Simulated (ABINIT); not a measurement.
# A GW run on K2LiAlH6 (Fm-3m) in ABINIT, with inputs changed, part 2 of 2

Aim: change inputs of a GW run on K2LiAlH6 (Fm-3m) and see what moves.

ABINIT 10.8.3.22 (patched build); LDA and many-body steps on it, plane waves. Known limits of the many-body steps: not at the basis limit; coarse k mesh.

So far. Step 3 (Base): The gap on the mesh goes from 2.15 eV to 4.07 eV, a correction of +1.92 eV. Step 4 (No symmetry in the self-energy): Against G0W0 in ABINIT (2×2×2 mesh, 54 bands, screening to 87.1 eV, Godby-Needs plasmon pole), the gap moves by +0.000 eV.

**6. Broadening of the poles**

Level of this step: G0W0 on LDA, plane waves, norm-conserving pseudopotentials (ABINIT).

run.abi

```
acell 3*1.0 Angstrom
rprim 
  -0.000000000000 3.880349530400 3.880349530400
  3.880349530400 0.000000000000 3.880349530400
  3.880349530400 3.880349530400 0.000000000000
ntypat 4
znucl 19 3 13 1
natom 10
typat 1 1 2 3 4 4 4 4 4 4
xred 
  0.750000000000 0.750000000000 0.750000000000
  0.250000000000 0.250000000000 0.250000000000
  0.500000000000 0.500000000000 0.500000000000
  0.000000000000 -0.000000000000 -0.000000000000
  0.772107360000 0.227892640000 0.227892640000
  0.772107360000 0.227892640000 0.772107360000
  0.227892640000 0.772107360000 0.772107360000
  0.227892640000 0.772107360000 0.227892640000
  0.227892640000 0.227892640000 0.772107360000
  0.772107360000 0.772107360000 0.227892640000
pp_dirpath "pseudos"
pseudos "K.upf, Li.upf, Al.upf, H.upf"
ecut 33
ngkpt 2 2 2
nshiftk 1
shiftk 0 0 0
kptopt 1
chksymbreak 0
istwfk *1
occopt 1
irdwfk 1
optdriver 4
nband 54
gwcalctyp 0
ecutsigx 33
symsigma 1
nkptgw 2
kptgw 
  0.5000000000 0.5000000000 0.0000000000
  0.0000000000 0.0000000000 0.0000000000
bdgw 
  14 18
  14 19
ecuteps 3.2
irdscr 1
ppmodel 1
zcut 1.0 eV
indata_prefix "in"
outdata_prefix "out"
tmpdata_prefix "tmp"
```

The run is started by

```sh
$ abinit run.abi > log
```

What it wrote:

```text
.Version 10.8.3.22 of ABINIT. v10.8.2 released Aug 2026.

 Symmetries : space group Fm -3 m (#225); Bravais cF (face-center cubic)
[... echo of the input left out ...]
== DATASET  1 ==================================================================
-   mpi_nproc: 1, omp_nthreads: -1 (-1 if OMP is not activated)

--- !DatasetInfo
iteration_state: {dtset: 1, }
dimensions: {natom: 10, nkpt: 3, mband: 54, nsppol: 1, nspinor: 1, nspden: 1, mpw: 7144, }
cutoff_energies: {ecut:  33.0, pawecutdg:  -1.0, }
[...]
Band     E0 <VxcDFT>   SigX SigC(E0)      Z dSigC/dE  Sig(E)    E-E0       E
[...]
18   7.342  -8.598  -3.679  -2.954   0.829  -0.206  -6.969   1.629   8.971
       19   7.342  -8.598  -3.679  -2.954   0.829  -0.206  -6.969   1.629   8.971

== END DATASET(S) ==============================================================
================================================================================

 -outvars: echo values of variables after computation  --------
           etotal      0.0000000000E+00
            nband          54
             nkpt           3
          spgroup         225
 [... the other variables as echoed above ...]

 Calculation completed.
```

It took 9 s on 1 MPI rank of Arm Neoverse V1, shared host; peak memory 0.3 GiB.

This step gave:

```
G0W0 gap on the points computed              : 4.071 eV
starting gap on the mesh                     : 2.154 eV
k of the valence top                         : 0.5, 0.5, 0
k of the conduction bottom                   : 0, 0, 0
least direct G0W0 gap on the computed points : 4.608 eV
```

Against G0W0 in ABINIT (2×2×2 mesh, 54 bands, screening to 87.1 eV, Godby-Needs plasmon pole), the gap moves by +0.000 eV.

**7. Exchange cutoff**

Edit run.abi of step 6 so:

```diff
@@ -34,3 +34,3 @@
 gwcalctyp 0
-ecutsigx 33
+ecutsigx 66
 symsigma 1
@@ -46,3 +46,2 @@
 ppmodel 1
-zcut 1.0 eV
 indata_prefix "in"
```

The run is started by

```sh
$ abinit run.abi > log
```

What it wrote:

```text
.Version 10.8.3.22 of ABINIT. v10.8.2 released Aug 2026.

 Symmetries : space group Fm -3 m (#225); Bravais cF (face-center cubic)
[... echo of the input left out ...]
== DATASET  1 ==================================================================
-   mpi_nproc: 1, omp_nthreads: -1 (-1 if OMP is not activated)

--- !DatasetInfo
iteration_state: {dtset: 1, }
dimensions: {natom: 10, nkpt: 3, mband: 54, nsppol: 1, nspinor: 1, nspden: 1, mpw: 7144, }
cutoff_energies: {ecut:  33.0, pawecutdg:  -1.0, }
electrons: {nelect:   3.00000000E+01, charge:   0.00000000E+00, occopt:   1.00000000E+00, tsmear:   1.00000000E-02, }

 SIGMA: Calculation of the GW corrections

 Based on a program developped by R.W. Godby, V. Olevano, G. Onida, and L. Reining.
 Incorporated in ABINIT by V. Olevano, G.-M. Rignanese, and M. Torrent.
.Using double precision arithmetic ; gwpc =  8

[... cell and pseudopotentials left out ...]
--------------------------------------------------------------------------------

 ==== K-mesh for the wavefunctions ====
 Number of points in the irreducible wedge :     3
[... list of points left out ...]
 Together with 48 symmetry operations and time-reversal symmetry
 yields     8 points in the full Brillouin Zone.

 ==== Q-mesh for screening function ====
 Number of points in the irreducible wedge :     3
[... list of points left out ...]
 Together with 48 symmetry operations and time-reversal symmetry
 yields     8 points in the full Brillouin Zone.

 vcoul_init : cutoff-mode = AUXILIARY_FUNCTION
 q-points for optical limit:   1
     1)      0.000010    0.000020    0.000030
 setmesh: FFT mesh size selected  =    72x   72x   72
          total number of points  =       373248

 Number of electrons calculated from density =   30.0000; Expected =   30.0000
[...]
number of omega for Sigma on real axis              0
 max omega for Sigma on real axis  [eV]           0.00
 zcut for avoiding poles [eV]                     0.10

 EPSILON^-1 parameters (SCR file):
 dimension of the eps^-1 matrix on file            181
 dimension of the eps^-1 matrix used               181
 number of plane-waves for wavefunctions          7119
 number of bands                                    54
 number of q-points in IBZ                           3
 number of frequencies                               2
 number of real frequencies                          1
 number of imag frequencies                          1

 matrix elements of self-energy operator (all in [eV])

 Perturbative Calculation

--- !SelfEnergy_ee
iteration_state: {dtset: 1, }
kpoint     : [   0.500,    0.500,    0.000, ]
spin       : 1
KS_gap     :    3.368
QP_gap     :    5.555
Delta_QP_KS:    2.186
data: !SigmaeeData |
     Band     E0 <VxcDFT>   SigX SigC(E0)      Z dSigC/dE  Sig(E)    E-E0       E
       14  -0.020 -10.407 -13.655   2.438   0.795  -0.258 -11.051  -0.644  -0.665
       15   2.200 -11.328 -14.264   2.345   0.805  -0.242 -11.804  -0.476   1.724
       16   5.569  -8.666  -3.769  -2.862   0.840  -0.191  -6.956   1.710   7.279
[...]
--- !SelfEnergy_ee
iteration_state: {dtset: 1, }
kpoint     : [   0.000,    0.000,    0.000, ]
spin       : 1
KS_gap     :    2.726
QP_gap     :    4.608
Delta_QP_KS:    1.882
data: !SigmaeeData |
     Band     E0 <VxcDFT>   SigX SigC(E0)      Z dSigC/dE  Sig(E)    E-E0       E
[...]
18   7.342  -8.598  -3.680  -2.954   0.829  -0.206  -6.969   1.629   8.971
       19   7.342  -8.598  -3.680  -2.954   0.829  -0.206  -6.969   1.629   8.971

== END DATASET(S) ==============================================================
================================================================================

 -outvars: echo values of variables after computation  --------
           etotal      0.0000000000E+00
            nband          54
             nkpt           3
          spgroup         225
 [... the other variables as echoed above ...]

 Calculation completed.
```

It took 12 s on 1 MPI rank; peak memory 0.64 GiB.

This step gave:

```yaml
g0w0_gap_on_the_points_computed: 4.071 eV
starting_gap_on_the_mesh: 2.154 eV
k_of_the_valence_top: 0.5, 0.5, 0
k_of_the_conduction_bottom: 0, 0, 0
z_at_the_valence_top: 0.805
z_at_the_conduction_bottom: 0.83
least_direct_g0w0_gap_on_the_computed_points: 4.608 eV
```

**8. Exchange cutoff of one hartree**

Edit run.abi of step 7 so:

```diff
@@ -34,3 +34,3 @@
 gwcalctyp 0
-ecutsigx 66
+ecutsigx 1
 symsigma 1
```

The run is started by

```sh
$ abinit run.abi > log
```

What it wrote:

```text
.Version 10.8.3.22 of ABINIT. v10.8.2 released Aug 2026.

 Symmetries : space group Fm -3 m (#225); Bravais cF (face-center cubic)
[... echo of the input left out ...]
== DATASET  1 ==================================================================
-   mpi_nproc: 1, omp_nthreads: -1 (-1 if OMP is not activated)

--- !DatasetInfo
iteration_state: {dtset: 1, }
dimensions: {natom: 10, nkpt: 3, mband: 54, nsppol: 1, nspinor: 1, nspden: 1, mpw: 7144, }
cutoff_energies: {ecut:  33.0, pawecutdg:  -1.0, }
electrons: {nelect:   3.00000000E+01, charge:   0.00000000E+00, occopt:   1.00000000E+00, tsmear:   1.00000000E-02, }

 SIGMA: Calculation of the GW corrections

 Based on a program developped by R.W. Godby, V. Olevano, G. Onida, and L. Reining.
 Incorporated in ABINIT by V. Olevano, G.-M. Rignanese, and M. Torrent.
.Using double precision arithmetic ; gwpc =  8

[... cell and pseudopotentials left out ...]
--------------------------------------------------------------------------------

 ==== K-mesh for the wavefunctions ====
 Number of points in the irreducible wedge :     3
[... list of points left out ...]
 Together with 48 symmetry operations and time-reversal symmetry
 yields     8 points in the full Brillouin Zone.

 ==== Q-mesh for screening function ====
 Number of points in the irreducible wedge :     3
[... list of points left out ...]
 Together with 48 symmetry operations and time-reversal symmetry
 yields     8 points in the full Brillouin Zone.

 vcoul_init : cutoff-mode = AUXILIARY_FUNCTION
 q-points for optical limit:   1
     1)      0.000010    0.000020    0.000030
 setmesh: FFT mesh size selected  =    32x   32x   32
          total number of points  =        32768

 Number of electrons calculated from density =   30.0000; Expected =   30.0000
[...]
number of omega for Sigma on real axis              0
 max omega for Sigma on real axis  [eV]           0.00
 zcut for avoiding poles [eV]                     0.10

 EPSILON^-1 parameters (SCR file):
 dimension of the eps^-1 matrix on file            181
 dimension of the eps^-1 matrix used                27
 number of plane-waves for wavefunctions          7119
 number of bands                                    54
 number of q-points in IBZ                           3
 number of frequencies                               2
 number of real frequencies                          1
 number of imag frequencies                          1

 matrix elements of self-energy operator (all in [eV])

 Perturbative Calculation

--- !SelfEnergy_ee
iteration_state: {dtset: 1, }
kpoint     : [   0.500,    0.500,    0.000, ]
spin       : 1
KS_gap     :    3.368
QP_gap     :    4.782
Delta_QP_KS:    1.414
data: !SigmaeeData |
     Band     E0 <VxcDFT>   SigX SigC(E0)      Z dSigC/dE  Sig(E)    E-E0       E
       14  -0.020 -10.407 -11.699   2.362   0.816  -0.226  -9.535   0.872   0.852
       15   2.200 -11.328 -11.925   2.274   0.832  -0.202  -9.932   1.396   3.596
       16   5.569  -8.666  -2.353  -2.978   0.842  -0.187  -5.857   2.809   8.378
[...]
--- !SelfEnergy_ee
iteration_state: {dtset: 1, }
kpoint     : [   0.000,    0.000,    0.000, ]
spin       : 1
KS_gap     :    2.726
QP_gap     :    3.918
Delta_QP_KS:    1.192
data: !SigmaeeData |
     Band     E0 <VxcDFT>   SigX SigC(E0)      Z dSigC/dE  Sig(E)    E-E0       E
[...]
18   7.342  -8.598  -2.432  -3.020   0.833  -0.200  -5.976   2.622   9.964
       19   7.342  -8.598  -2.432  -3.020   0.833  -0.200  -5.976   2.622   9.964

== END DATASET(S) ==============================================================
================================================================================

 -outvars: echo values of variables after computation  --------
           etotal      0.0000000000E+00
            nband          54
             nkpt           3
          spgroup         225
 [... the other variables as echoed above ...]

 Calculation completed.
```

It took 4.4 s on 1 MPI rank; peak memory 0.25 GiB.

The run ended normally, though the input holds a fault or crude settings.

The fault put into this input: exchange cutoff of one hartree. It printed a gap of 3.20 eV, an artefact of the input.

**9. Screening cutoff above the file's**

Edit run.abi of step 8 so:

```diff
@@ -34,3 +34,3 @@
 gwcalctyp 0
-ecutsigx 1
+ecutsigx 33
 symsigma 1
@@ -43,3 +43,3 @@
   14 19
-ecuteps 3.2
+ecuteps 12.8
 irdscr 1
```

The run is started by

```sh
$ abinit run.abi > log
```

What it wrote:

```text
.Version 10.8.3.22 of ABINIT. v10.8.2 released Aug 2026.

 Symmetries : space group Fm -3 m (#225); Bravais cF (face-center cubic)
[... echo of the input left out ...]
== DATASET  1 ==================================================================
-   mpi_nproc: 1, omp_nthreads: -1 (-1 if OMP is not activated)

--- !DatasetInfo
iteration_state: {dtset: 1, }
dimensions: {natom: 10, nkpt: 3, mband: 54, nsppol: 1, nspinor: 1, nspden: 1, mpw: 7144, }
cutoff_energies: {ecut:  33.0, pawecutdg:  -1.0, }
electrons: {nelect:   3.00000000E+01, charge:   0.00000000E+00, occopt:   1.00000000E+00, tsmear:   1.00000000E-02, }

 SIGMA: Calculation of the GW corrections

 Based on a program developped by R.W. Godby, V. Olevano, G. Onida, and L. Reining.
 Incorporated in ABINIT by V. Olevano, G.-M. Rignanese, and M. Torrent.
.Using double precision arithmetic ; gwpc =  8

[... cell and pseudopotentials left out ...]
--------------------------------------------------------------------------------

 ==== K-mesh for the wavefunctions ====
 Number of points in the irreducible wedge :     3
[... list of points left out ...]
 Together with 48 symmetry operations and time-reversal symmetry
 yields     8 points in the full Brillouin Zone.

 ==== Q-mesh for screening function ====
 Number of points in the irreducible wedge :     3
[... list of points left out ...]
 Together with 48 symmetry operations and time-reversal symmetry
 yields     8 points in the full Brillouin Zone.

 vcoul_init : cutoff-mode = AUXILIARY_FUNCTION
 q-points for optical limit:   1
     1)      0.000010    0.000020    0.000030
 setmesh: FFT mesh size selected  =    54x   54x   54
          total number of points  =       157464

 Number of electrons calculated from density =   30.0000; Expected =   30.0000
[...]
number of omega for Sigma on real axis              0
 max omega for Sigma on real axis  [eV]           0.00
 zcut for avoiding poles [eV]                     0.10

 EPSILON^-1 parameters (SCR file):
 dimension of the eps^-1 matrix on file            181
 dimension of the eps^-1 matrix used               181
 number of plane-waves for wavefunctions          7119
 number of bands                                    54
 number of q-points in IBZ                           3
 number of frequencies                               2
 number of real frequencies                          1
 number of imag frequencies                          1

 matrix elements of self-energy operator (all in [eV])

 Perturbative Calculation

--- !SelfEnergy_ee
iteration_state: {dtset: 1, }
kpoint     : [   0.500,    0.500,    0.000, ]
spin       : 1
KS_gap     :    3.368
QP_gap     :    5.555
Delta_QP_KS:    2.186
data: !SigmaeeData |
     Band     E0 <VxcDFT>   SigX SigC(E0)      Z dSigC/dE  Sig(E)    E-E0       E
       14  -0.020 -10.407 -13.655   2.438   0.795  -0.258 -11.051  -0.644  -0.665
       15   2.200 -11.328 -14.264   2.345   0.805  -0.242 -11.804  -0.476   1.724
       16   5.569  -8.666  -3.769  -2.862   0.840  -0.191  -6.956   1.710   7.279
[...]
--- !SelfEnergy_ee
iteration_state: {dtset: 1, }
kpoint     : [   0.000,    0.000,    0.000, ]
spin       : 1
KS_gap     :    2.726
QP_gap     :    4.608
Delta_QP_KS:    1.882
data: !SigmaeeData |
     Band     E0 <VxcDFT>   SigX SigC(E0)      Z dSigC/dE  Sig(E)    E-E0       E
[...]
18   7.342  -8.598  -3.679  -2.954   0.829  -0.206  -6.969   1.629   8.971
       19   7.342  -8.598  -3.679  -2.954   0.829  -0.206  -6.969   1.629   8.971

== END DATASET(S) ==============================================================
================================================================================

 -outvars: echo values of variables after computation  --------
           etotal      0.0000000000E+00
            nband          54
             nkpt           3
          spgroup         225
 [... the other variables as echoed above ...]

 Calculation completed.
```

The job ended after 9.1 s (1 MPI rank; peak memory 0.3 GiB).

The run ended normally, though the input holds a fault or crude settings.

The fault put into this input: screening cutoff above the file's. It printed a gap of 4.07 eV, the value of the sound run: the program fell back on what its files hold, so an unchanged gap is no proof of convergence.

**10. The runs together**

Times are wall times on 1 MPI rank of Arm Neoverse V1, shared host, good to a factor of about two. A run's time includes the screening step that it read.

| run | mesh | bands | screening cutoff (eV) | DFT gap (eV) | gap on the mesh (eV) | direct (eV) | ε∞ used | time |
| --- | --- | --- | --- | --- | --- | --- | --- | --- |
| base | 2×2×2 | 54 | 87.1 | 2.154 | 4.071 | 4.608 | 4.22 | 26 s |
| no symmetry in the self-energy | 2×2×2 | 54 | 87.1 | 2.154 | 4.071 | 4.604 | 4.22 | 33 s |
| smaller part of the screening matrix | 2×2×2 | 54 | 21.8 | 2.154 | 4.094 | 4.642 | 4.22 | 23 s |
| broadening of the poles | 2×2×2 | 54 | 87.1 | 2.154 | 4.071 | 4.608 | 4.22 | 26 s |
| exchange cutoff | 2×2×2 | 54 | 87.1 | 2.154 | 4.071 | 4.608 | 4.22 | 29 s |

**11. Outcome**

| Property | Result |
| --- | --- |
| base | 4.071 eV |
| no symmetry in the self-energy | 4.071 eV |
| smaller part of the screening matrix | 4.094 eV |
| broadening of the poles | 4.071 eV |
| exchange cutoff | 4.071 eV |
| known limits | not at the basis limit; coarse k mesh |

No symmetry in the self-energy: no change against base (keys changed: symsigma). Smaller part of the screening matrix: +0.023 eV against base (keys changed: ecuteps). Broadening of the poles: no change against base (keys changed: zcut). Exchange cutoff: no change against base (keys changed: ecutsigx). Bands and cutoff are finite, so the gap is not at the basis limit. The miss can reach some tenths of an eV and take either sign; the mesh is an error of its own. In the G0W0 runs levels were corrected at 2 k points alone, so a gap called «on the mesh» is the least over those, and an edge elsewhere would be missed. The 2×2×2 mesh is coarse for this cell, which bears on the long-range parts of exchange and screening.

[Paths, hosts, dates, memory and timing lines, banners, echoed tables and standing remarks are left out of the program output.]

[Logs are printed without paths, hosts, clocks, repeated set-up lines and the standing remarks that a program may print on its own settings, such as how far it seeks lower states.]

[Runs of the session that timed out or met a known fault of the program may be left out.]

[Hosts, paths, dates, database ids (printed as entryN), source tags and the programs' standing remarks are cut or masked in the printed files.]

[G0W0 gaps are taken among the corrected bands and points alone; a level outside them can change the order at an edge.]

[Where the unnamed code stands beside ABINIT at settings called matched, ABINIT's density can come from a denser mesh and the files from another edition; pairs whose starting gaps differed by over 0.03 eV were left out, so agreement reads better than it is.]
